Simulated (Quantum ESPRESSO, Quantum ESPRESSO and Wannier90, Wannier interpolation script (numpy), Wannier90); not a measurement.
## Spin Hall response of V

Wanted: a Wannier model of V with spin–orbit coupling and its spin Hall conductivity.

Main program and level: Quantum ESPRESSO and Wannier90; PBE, plane waves, spinors with spin–orbit coupling; Wannier interpolation.

## Step 1: Set-up

The structure is cubic, space group Im-3m (No. 229). Conventional cell: a = 3.029 Å, b = 3.029 Å, c = 3.029 Å, α = 90.00°, β = 90.00°, γ = 90.00°. Nearest to V lie 8 V at 2.62 Å.

The cell is taken from the Crystallography Open Database. 

## Step 2: The state with spin–orbit coupling

A spin Hall current needs spin–orbit coupling here, so the states are spinors from the start. The run fixes the density and the energy scale for the windows of the Wannier step.

scf.in

```
&control
  calculation = 'scf', prefix = 'w', outdir = './tmp', pseudo_dir = './pseudo'
/
&system
  ibrav = 0, nat = 1, ntyp = 1
  ecutwfc = 71
  occupations = 'smearing', smearing = 'fd', degauss = 0.003675
  nbnd = 29
  noncolin = .true., lspinorb = .true.
/
&electrons
  conv_thr = 1e-09, mixing_beta = 0.4, mixing_mode = 'plain', electron_maxstep = 100
/
CELL_PARAMETERS angstrom
 -1.51435000 1.51435000 1.51435000
 1.51435000 -1.51435000 1.51435000
 1.51435000 1.51435000 -1.51435000
ATOMIC_SPECIES
 V 1.0 V.upf
ATOMIC_POSITIONS crystal
 V 0.00000000 0.00000000 0.00000000
K_POINTS automatic
 10 10 10 0 0 0
```

On the command line:

```sh
$ OMP_NUM_THREADS=1 mpirun -n 4 pw.x -nk 4 -in scf.in > scf.out
```

What it wrote:

```text
[excerpt: banner, timings and solver notes left out]
Program PWSCF v.7.5 starts
     bravais-lattice index     =            0
     lattice parameter (alat)  =       4.9566  a.u.
     unit-cell volume          =      93.7423 (a.u.)^3
     number of atoms/cell      =            1
     number of atomic types    =            1
     number of electrons       =        13.00
     number of Kohn-Sham states=           29
     kinetic-energy cutoff     =      71.0000  Ry
     charge density cutoff     =     284.0000  Ry
     scf convergence threshold =      1.0E-09
     mixing beta               =       0.4000
     number of iterations used =            8  plain     mixing
     Exchange-correlation= PBE
                           (   1   4   3   4   0   0   0)
     Non magnetic calculation with spin-orbit
     celldm(1)=   4.956621  celldm(2)=   0.000000  celldm(3)=   0.000000
     celldm(4)=   0.000000  celldm(5)=   0.000000  celldm(6)=   0.000000
     crystal axes: (cart. coord. in units of alat)
               a(1) = (  -0.577350   0.577350   0.577350 )
               a(2) = (   0.577350  -0.577350   0.577350 )
               a(3) = (   0.577350   0.577350  -0.577350 )
     reciprocal axes: (cart. coord. in units 2 pi/alat)
               b(1) = ( -0.000000  0.866025  0.866025 )
               b(2) = (  0.866025 -0.000000  0.866025 )
               b(3) = (  0.866025  0.866025  0.000000 )
     PseudoPot. # 1 for V  read from file:
     ./pseudo/V.upf
     Pseudo is Norm-conserving + core correction, Zval = 13.0
     Generated using ONCVPSP code by D. R. Hamann
     atomic species   valence    mass     pseudopotential
     V                13.00     1.00000     V ( 1.00)
     48 Sym. Ops., with inversion, found
   Cartesian axes
     site n.     atom                  positions (alat units)
         1        V      tau(   1) = (   0.0000000   0.0000000   0.0000000  )
     number of k points=    47  Fermi-Dirac smearing, width (Ry)=  0.0037
                       cart. coord. in units 2pi/alat
        k(    1) = (   0.0000000   0.0000000   0.0000000), wk =   0.0010000
        k(    2) = (   0.0866025   0.0866025   0.0000000), wk =   0.0120000
        k(    3) = (   0.1732051   0.1732051   0.0000000), wk =   0.0120000
        k(    4) = (   0.2598076   0.2598076   0.0000000), wk =   0.0120000
        k(    5) = (   0.3464102   0.3464102   0.0000000), wk =   0.0120000
        k(    6) = (  -0.4330127  -0.4330127   0.0000000), wk =   0.0060000
        k(    7) = (   0.1732051   0.0866025   0.0866025), wk =   0.0240000
        k(    8) = (   0.2598076   0.1732051   0.0866025), wk =   0.0480000
[... cut ...]
    19.7722  19.7722  23.8203  23.8203  25.7586  25.7586  28.8927  28.8927
    32.8021  32.8021  35.4332  35.4332  41.0677
          k =-0.7794-0.0866-0.1732 (   945 PWs)   bands (ev):
   -47.4519 -47.4519 -22.1289 -22.1289 -21.3615 -21.3615 -21.2341 -21.2341
    13.7798  13.7798  13.7841  13.7841  17.6043  17.6043  18.7537  18.7537
    19.4589  19.4589  24.0665  24.0665  26.8876  26.8876  27.2021  27.2021
    33.5320  33.5320  34.2961  34.2961  40.1738
          k = 0.0000 0.0000 0.6928 (   944 PWs)   bands (ev):
   -47.4429 -47.4429 -22.1345 -22.1345 -21.3340 -21.3340 -21.2972 -21.2972
    13.5674  13.5674  13.6138  13.6138  18.6703  18.6703  18.7087  18.7087
    19.3066  19.3066  23.4299  23.4299  27.6553  27.6553  27.7773  27.7773
    32.5399  32.5399  33.4138  33.4138  39.6410
          k =-0.8660-0.0866-0.0866 (   940 PWs)   bands (ev):
   -47.4306 -47.4306 -22.1540 -22.1540 -21.3581 -21.3581 -21.3128 -21.3128
    13.3986  13.3986  13.4160  13.4160  18.9143  18.9143  19.0709  19.0709
    19.6809  19.6809  25.3248  25.3248  25.8732  25.8732  26.9008  26.9008
    32.7164  32.7164  33.3397  33.3397  38.2941
          k =-0.8660-0.8660-0.8660 (   904 PWs)   bands (ev):
   -47.4178 -47.4178 -22.1705 -22.1705 -21.3547 -21.3547 -21.3547 -21.3547
    13.1988  13.1988  13.1988  13.1988  19.6312  19.6312  19.6312  19.6312
    19.6828  19.6828  25.8552  25.8552  26.0525  26.0525  26.0525  26.0525
    32.5208  32.5208  32.5208  32.5208  37.2608
     the Fermi energy is    16.0657 ev
!    total energy              =    -147.59894560 Ry
     estimated scf accuracy    <          1.9E-12 Ry
     smearing contrib. (-TS)   =      -0.00099869 Ry
     internal energy E=F+TS    =    -147.59794691 Ry
     The total energy is F=E-TS. E is the sum of the following terms:
     one-electron contribution =     -46.50522769 Ry
     hartree contribution      =      29.22846016 Ry
     xc contribution           =     -22.86250083 Ry
     ewald contribution        =    -107.45867855 Ry
     convergence has been achieved in   8 iterations
     XML data file, charge density, pseudopotentials, collected wavefunctions
     Called by init_run:
     Called by electrons:
     Called by c_bands:
     Called by *egterg:
     Called by h_psi:
                                        0.00s GPU  (     361 calls)
     General routines
     Parallel routines
=------------------------------------------------------------------------------=
   JOB DONE.
=------------------------------------------------------------------------------=
=------------------------------------------------------------------------------=
   JOB DONE.
=------------------------------------------------------------------------------=
```

The job ended after 11 s (4 MPI ranks of Intel Xeon Platinum 8488C (Sapphire Rapids), shared host).

This step gave:

```yaml
fermi_energy: 16.07 eV
```

The run, held to time reversal, converged; its Fermi energy lies at 16.07 eV on this program's zero.

## Step 3: States along a path

A path that lies mostly off the mesh serves as the test of the interpolation.

bands.in

```
&control
  calculation = 'bands', prefix = 'w', outdir = './tmp', pseudo_dir = './pseudo', verbosity = 'low'
/
&system
  ibrav = 0, nat = 1, ntyp = 1
  ecutwfc = 71
  occupations = 'smearing', smearing = 'fd', degauss = 0.003675
  nbnd = 29
  noncolin = .true., lspinorb = .true.
/
&electrons
  conv_thr = 1e-09, mixing_beta = 0.4, mixing_mode = 'plain', electron_maxstep = 100, diago_full_acc = .true.
/
CELL_PARAMETERS angstrom
 -1.51435000 1.51435000 1.51435000
 1.51435000 -1.51435000 1.51435000
 1.51435000 1.51435000 -1.51435000
ATOMIC_SPECIES
 V 1.0 V.upf
ATOMIC_POSITIONS crystal
 V 0.00000000 0.00000000 0.00000000
K_POINTS crystal_b
6
 0.00000000 0.00000000 0.00000000 10
 0.50000000 -0.50000000 0.50000000 10
 0.00000000 -0.00000000 0.50000000 10
 0.00000000 0.00000000 0.00000000 10
 0.25000000 0.25000000 0.25000000 10
 0.50000000 -0.50000000 0.50000000 10
```

On the command line:

```sh
$ OMP_NUM_THREADS=1 mpirun -n 4 pw.x -nk 4 -in bands.in > bands.out
```

What it wrote:

```text
[excerpt: banner, timings and solver notes left out]
[banner, memory and clock lines left out]
     bravais-lattice index     =            0
     lattice parameter (alat)  =       4.9566  a.u.
     unit-cell volume          =      93.7423 (a.u.)^3
     number of atoms/cell      =            1
     number of atomic types    =            1
     number of electrons       =        13.00
     number of Kohn-Sham states=           29
     kinetic-energy cutoff     =      71.0000  Ry
     charge density cutoff     =     284.0000  Ry
     Exchange-correlation= PBE
[...]
19.5936  19.5936  25.8478  25.8478  25.9967  25.9967  26.1537  26.1537
    32.7333  32.7333  32.7372  32.7372  37.6424
          k = 0.0000 0.8660 0.0000 (   904 PWs)   bands (ev):
   -47.4178 -47.4178 -22.1705 -22.1705 -21.3547 -21.3547 -21.3547 -21.3547
    13.1988  13.1988  13.1988  13.1988  19.6312  19.6312  19.6312  19.6312
    19.6828  19.6828  25.8552  25.8552  26.0525  26.0525  26.0525  26.0525
    32.5208  32.5208  32.5208  32.5208  37.2608
     XML data file, pseudopotentials, collected wavefunctions
                                        0.00s GPU  (     380 calls)
                                        0.00s GPU  (     380 calls)
```

The job ended after 9 s (4 MPI ranks; 35 s of CPU time).

## Step 4: Non-self-consistent run

This interface needs every point of a uniform mesh, without symmetry, and many empty states for the outer window.

nscf.in

```
&control
  calculation = 'nscf', prefix = 'w', outdir = './tmp', pseudo_dir = './pseudo', verbosity = 'low'
/
&system
  ibrav = 0, nat = 1, ntyp = 1
  ecutwfc = 71
  occupations = 'smearing', smearing = 'fd', degauss = 0.003675
  nbnd = 46
  noncolin = .true., lspinorb = .true.
  nosym = .true., noinv = .true.
/
&electrons
  conv_thr = 1e-09, mixing_beta = 0.4, mixing_mode = 'plain', electron_maxstep = 100, diago_full_acc = .true.
/
CELL_PARAMETERS angstrom
 -1.51435000 1.51435000 1.51435000
 1.51435000 -1.51435000 1.51435000
 1.51435000 1.51435000 -1.51435000
ATOMIC_SPECIES
 V 1.0 V.upf
ATOMIC_POSITIONS crystal
 V 0.00000000 0.00000000 0.00000000
K_POINTS crystal
216
 0.0000000000 0.0000000000 0.0000000000 0.00462963
 0.0000000000 0.0000000000 0.1666666667 0.00462963
 0.0000000000 0.0000000000 0.3333333333 0.00462963
 ... (the rest of the uniform mesh)
```

On the command line:

```sh
$ OMP_NUM_THREADS=1 mpirun -n 4 pw.x -nk 4 -in nscf.in > nscf.out
```

What it wrote:

```text
[excerpt: banner, timings and solver notes left out]
[banner, memory and clock lines left out]
     bravais-lattice index     =            0
     lattice parameter (alat)  =       4.9566  a.u.
     unit-cell volume          =      93.7423 (a.u.)^3
     number of atoms/cell      =            1
     number of atomic types    =            1
     number of electrons       =        13.00
     number of Kohn-Sham states=           46
     kinetic-energy cutoff     =      71.0000  Ry
     charge density cutoff     =     284.0000  Ry
[...]
Dense  grid:     7635 G-vectors     FFT dimensions: (  27,  27,  27)
     The potential is recalculated from file :
     ./tmp/w.save/charge-density
     Starting wfcs are   20 randomized atomic wfcs +   26 random wfcs
     Band Structure Calculation
     End of band structure calculation
     Number of k-points >= 100: set verbosity='high' to print the bands.
     the Fermi energy is    16.0399 ev
     (compare with:    16.0657 eV, computed in scf)
     XML data file, pseudopotentials, collected wavefunctions
                                        0.00s GPU  (    1656 calls)
                                        0.00s GPU  (    1656 calls)
```

The job ended after 48 s (4 MPI ranks; 3.2 min of CPU time).

## Step 5: Overlaps, projections and spin matrices

Overlaps between neighbouring points give spreads and the position operator; the spin matrices serve the spin current.

pw2wan.in

```
&inputpp
  outdir = './tmp', prefix = 'w', seedname = 'w'
  write_mmn = .true., write_amn = .true., write_spn = .true., spn_formatted = .true.
/
```

On the command line:

```sh
$ OMP_NUM_THREADS=1 mpirun -n 4 pw2wannier90.x -in pw2wan.in > pw2wannier90.out
```

What it wrote:

```text
[excerpt: banner, timings and solver notes left out]
[banner, memory and clock lines left out]
     Reading nscf_save data
     ./tmp/w.save/
     IMPORTANT: XC functional enforced from input :
     Exchange-correlation= PBE
                           (   1   4   3   4   0   0   0)
     Any further DFT definition will be discarded
     Please, verify this is what you really want
     Reading collected, re-writing distributed wavefunctions
      Spin CASE ( non-collinear )
  Wannier mode is: standalone
  -----------------
  *** Reading nnkp
  -----------------
[...]
0.000000    0.000000    0.000000  1  1  1    1.000000
[... cut ...]
  *** Compute  A projections
  Number of local k points =      216
  AMN calculated
  ---------------
  *** Compute  M
  ---------------
  Number of local k points =      216
  MMN calculated
  ------------------
  *** Compute  Spin
  ------------------
  Number of local k points =      216
  SPIN calculated
  *** Orbital terms are not computed
  *** SHC terms are not computed
  ----------------
  *** Write bands
  ----------------
  *** Plot info is not printed
  *** Parity info is not printed
  ------------
  *** Stop pp
  ------------
     Internal routines:
     Internal routines:
```

The job ended after 20 s (4 MPI ranks).

## Step 6: Wannier90

The subspace is chosen for smoothness across the zone with the frozen states kept; with no localisation steps the functions are the projections of the trial orbitals on that subspace.

w.win

```
num_wann = 18
num_bands = 38
exclude_bands = 1-8
dis_win_max = 62.32
dis_froz_max = 19.07
dis_num_iter = 100
dis_conv_tol = 1e-7
dis_mix_ratio = 0.8
num_iter = 0
conv_tol = 1e-6
conv_window = 4
num_print_cycles = 50
guiding_centres = true
spinors = true
spn_formatted = true
write_u_matrices = true
begin projections
f=0.000000,0.000000,0.000000:s;p;d
end projections
begin unit_cell_cart
ang
 -1.51435000 1.51435000 1.51435000
 1.51435000 -1.51435000 1.51435000
 1.51435000 1.51435000 -1.51435000
end unit_cell_cart
begin atoms_frac
V 0.00000000 0.00000000 0.00000000
end atoms_frac
mp_grid = 6 6 6
begin kpoints
 0.0000000000 0.0000000000 0.0000000000
 0.0000000000 0.0000000000 0.1666666667
 0.0000000000 0.0000000000 0.3333333333
 ... (the rest of the uniform mesh)
end kpoints
```

On the command line:

```sh
$ OMP_NUM_THREADS=1 mpirun -n 4 wannier90.x w > wannier90.out
```

What it wrote:

```text
[excerpt: banners, tables of k-points and intermediate centres left out]
                                    SYSTEM
                                    ------
                              Lattice Vectors (Ang)
                    a_1    -1.514350   1.514350   1.514350
                    a_2     1.514350  -1.514350   1.514350
                    a_3     1.514350   1.514350  -1.514350
                   Unit Cell Volume:      13.89117  (Ang^3)
                        Reciprocal-Space Vectors (Ang^-1)
                    b_1    -0.000000   2.074549   2.074549
                    b_2     2.074549  -0.000000   2.074549
                    b_3     2.074549   2.074549   0.000000
 *----------------------------------------------------------------------------*
 |   Site       Fractional Coordinate          Cartesian Coordinate (Ang)     |
 +----------------------------------------------------------------------------+
 | v    1   0.00000   0.00000   0.00000   |    0.00000   0.00000   0.00000    |
 *----------------------------------------------------------------------------*
                                ------------
                                K-POINT GRID
                                ------------
             Grid size =  6 x  6 x  6      Total points =  216
 *---------------------------------- MAIN ------------------------------------*
 |  Number of Wannier Functions               :                18             |
 |  Number of Objective Wannier Functions     :                18             |
 |  Number of input Bloch states              :                38             |
 |  Output verbosity (1=low, 5=high)          :                 1             |
[... cut ...]
 |  Iter     Omega_I(i-1)      Omega_I(i)      Delta (frac.)    Time   |<-- DIS
 +---------------------------------------------------------------------+<-- DIS
[... further iterations ...]
             <<<      Delta < 1.000E-07  over  3 iterations     >>>
             <<< Disentanglement convergence criteria satisfied >>>
        Final Omega_I    12.40807071 (Ang^2)
 +----------------------------------------------------------------------------+
 Writing checkpoint file w.chk... done
 *------------------------------- WANNIERISE ---------------------------------*
[... further iterations ...]
 | Iter  Delta Spread     RMS Gradient      Spread (Ang^2)            |<-- CONV
 +--------------------------------------------------------------------+<-- CONV
 Initial State
      0     0.216E+02     0.0000000000       21.5510464566             <-- CONV
 Final State
  WF centre and spread    1  (  0.000000, -0.000000,  0.000000 )     1.84423863
  WF centre and spread    2  (  0.000000, -0.000000,  0.000000 )     1.84423863
  WF centre and spread    3  (  0.000000, -0.000000, -0.000000 )     1.82682182
  WF centre and spread    4  (  0.000000,  0.000000,  0.000000 )     1.82682182
  WF centre and spread    5  ( -0.000000, -0.000000,  0.000000 )     1.82682209
  WF centre and spread    6  ( -0.000000, -0.000000, -0.000000 )     1.82682209
  WF centre and spread    7  (  0.000000,  0.000000, -0.000000 )     1.82682209
  WF centre and spread    8  ( -0.000000,  0.000000,  0.000000 )     1.82682209
  WF centre and spread    9  ( -0.000000,  0.000000, -0.000000 )     0.72627704
  WF centre and spread   10  ( -0.000000,  0.000000,  0.000000 )     0.72627704
  WF centre and spread   11  (  0.000000, -0.000000, -0.000000 )     0.66608817
  WF centre and spread   12  (  0.000000, -0.000000,  0.000000 )     0.66608817
  WF centre and spread   13  (  0.000000,  0.000000,  0.000000 )     0.66608817
  WF centre and spread   14  (  0.000000, -0.000000, -0.000000 )     0.66608817
  WF centre and spread   15  ( -0.000000,  0.000000,  0.000000 )     0.72627704
  WF centre and spread   16  ( -0.000000,  0.000000,  0.000000 )     0.72627704
  WF centre and spread   17  (  0.000000, -0.000000, -0.000000 )     0.66608817
  WF centre and spread   18  (  0.000000, -0.000000,  0.000000 )     0.66608817
  Sum of centres and spreads ( -0.000000, -0.000000,  0.000000 )    21.55104646
         Spreads (Ang^2)       Omega I      =    12.408070707
        ================       Omega D      =     0.000007767
                               Omega OD     =     9.142967983
    Final Spread (Ang^2)       Omega Total  =    21.551046457
 Writing checkpoint file w.chk... done
 *---------------------------------------------------------------------------*
 |                               PLOTTING                                    |
 *---------------------------------------------------------------------------*
 All done: wannier90 exiting
```

This step gave:

```yaml
gauge_invariant_spread: 12.41 Å²
diagonal_spread: 7.77e-6 Å²
off_diagonal_spread: 9.143 Å²
total_spread: 21.55 Å²
```

[end of part 1 of 2]

[Logs and program files are shortened in this print: banners, set-up blocks, solver, clock and traceback lines can be left out without a mark of their own.]

[Logs are printed without paths, hosts, clocks, repeated set-up lines and the standing remarks that a program may print on its own settings, such as how far it seeks lower states.]

[Hosts, paths, dates, database ids (printed as entryN), source tags and the programs' standing remarks are cut or masked in the printed files.]

[Where a cell is said to come from a database of computed structures, the database is the Materials Project.]

[Lattice constants of own cells that a recipe calls measured were typed without a cited source.]
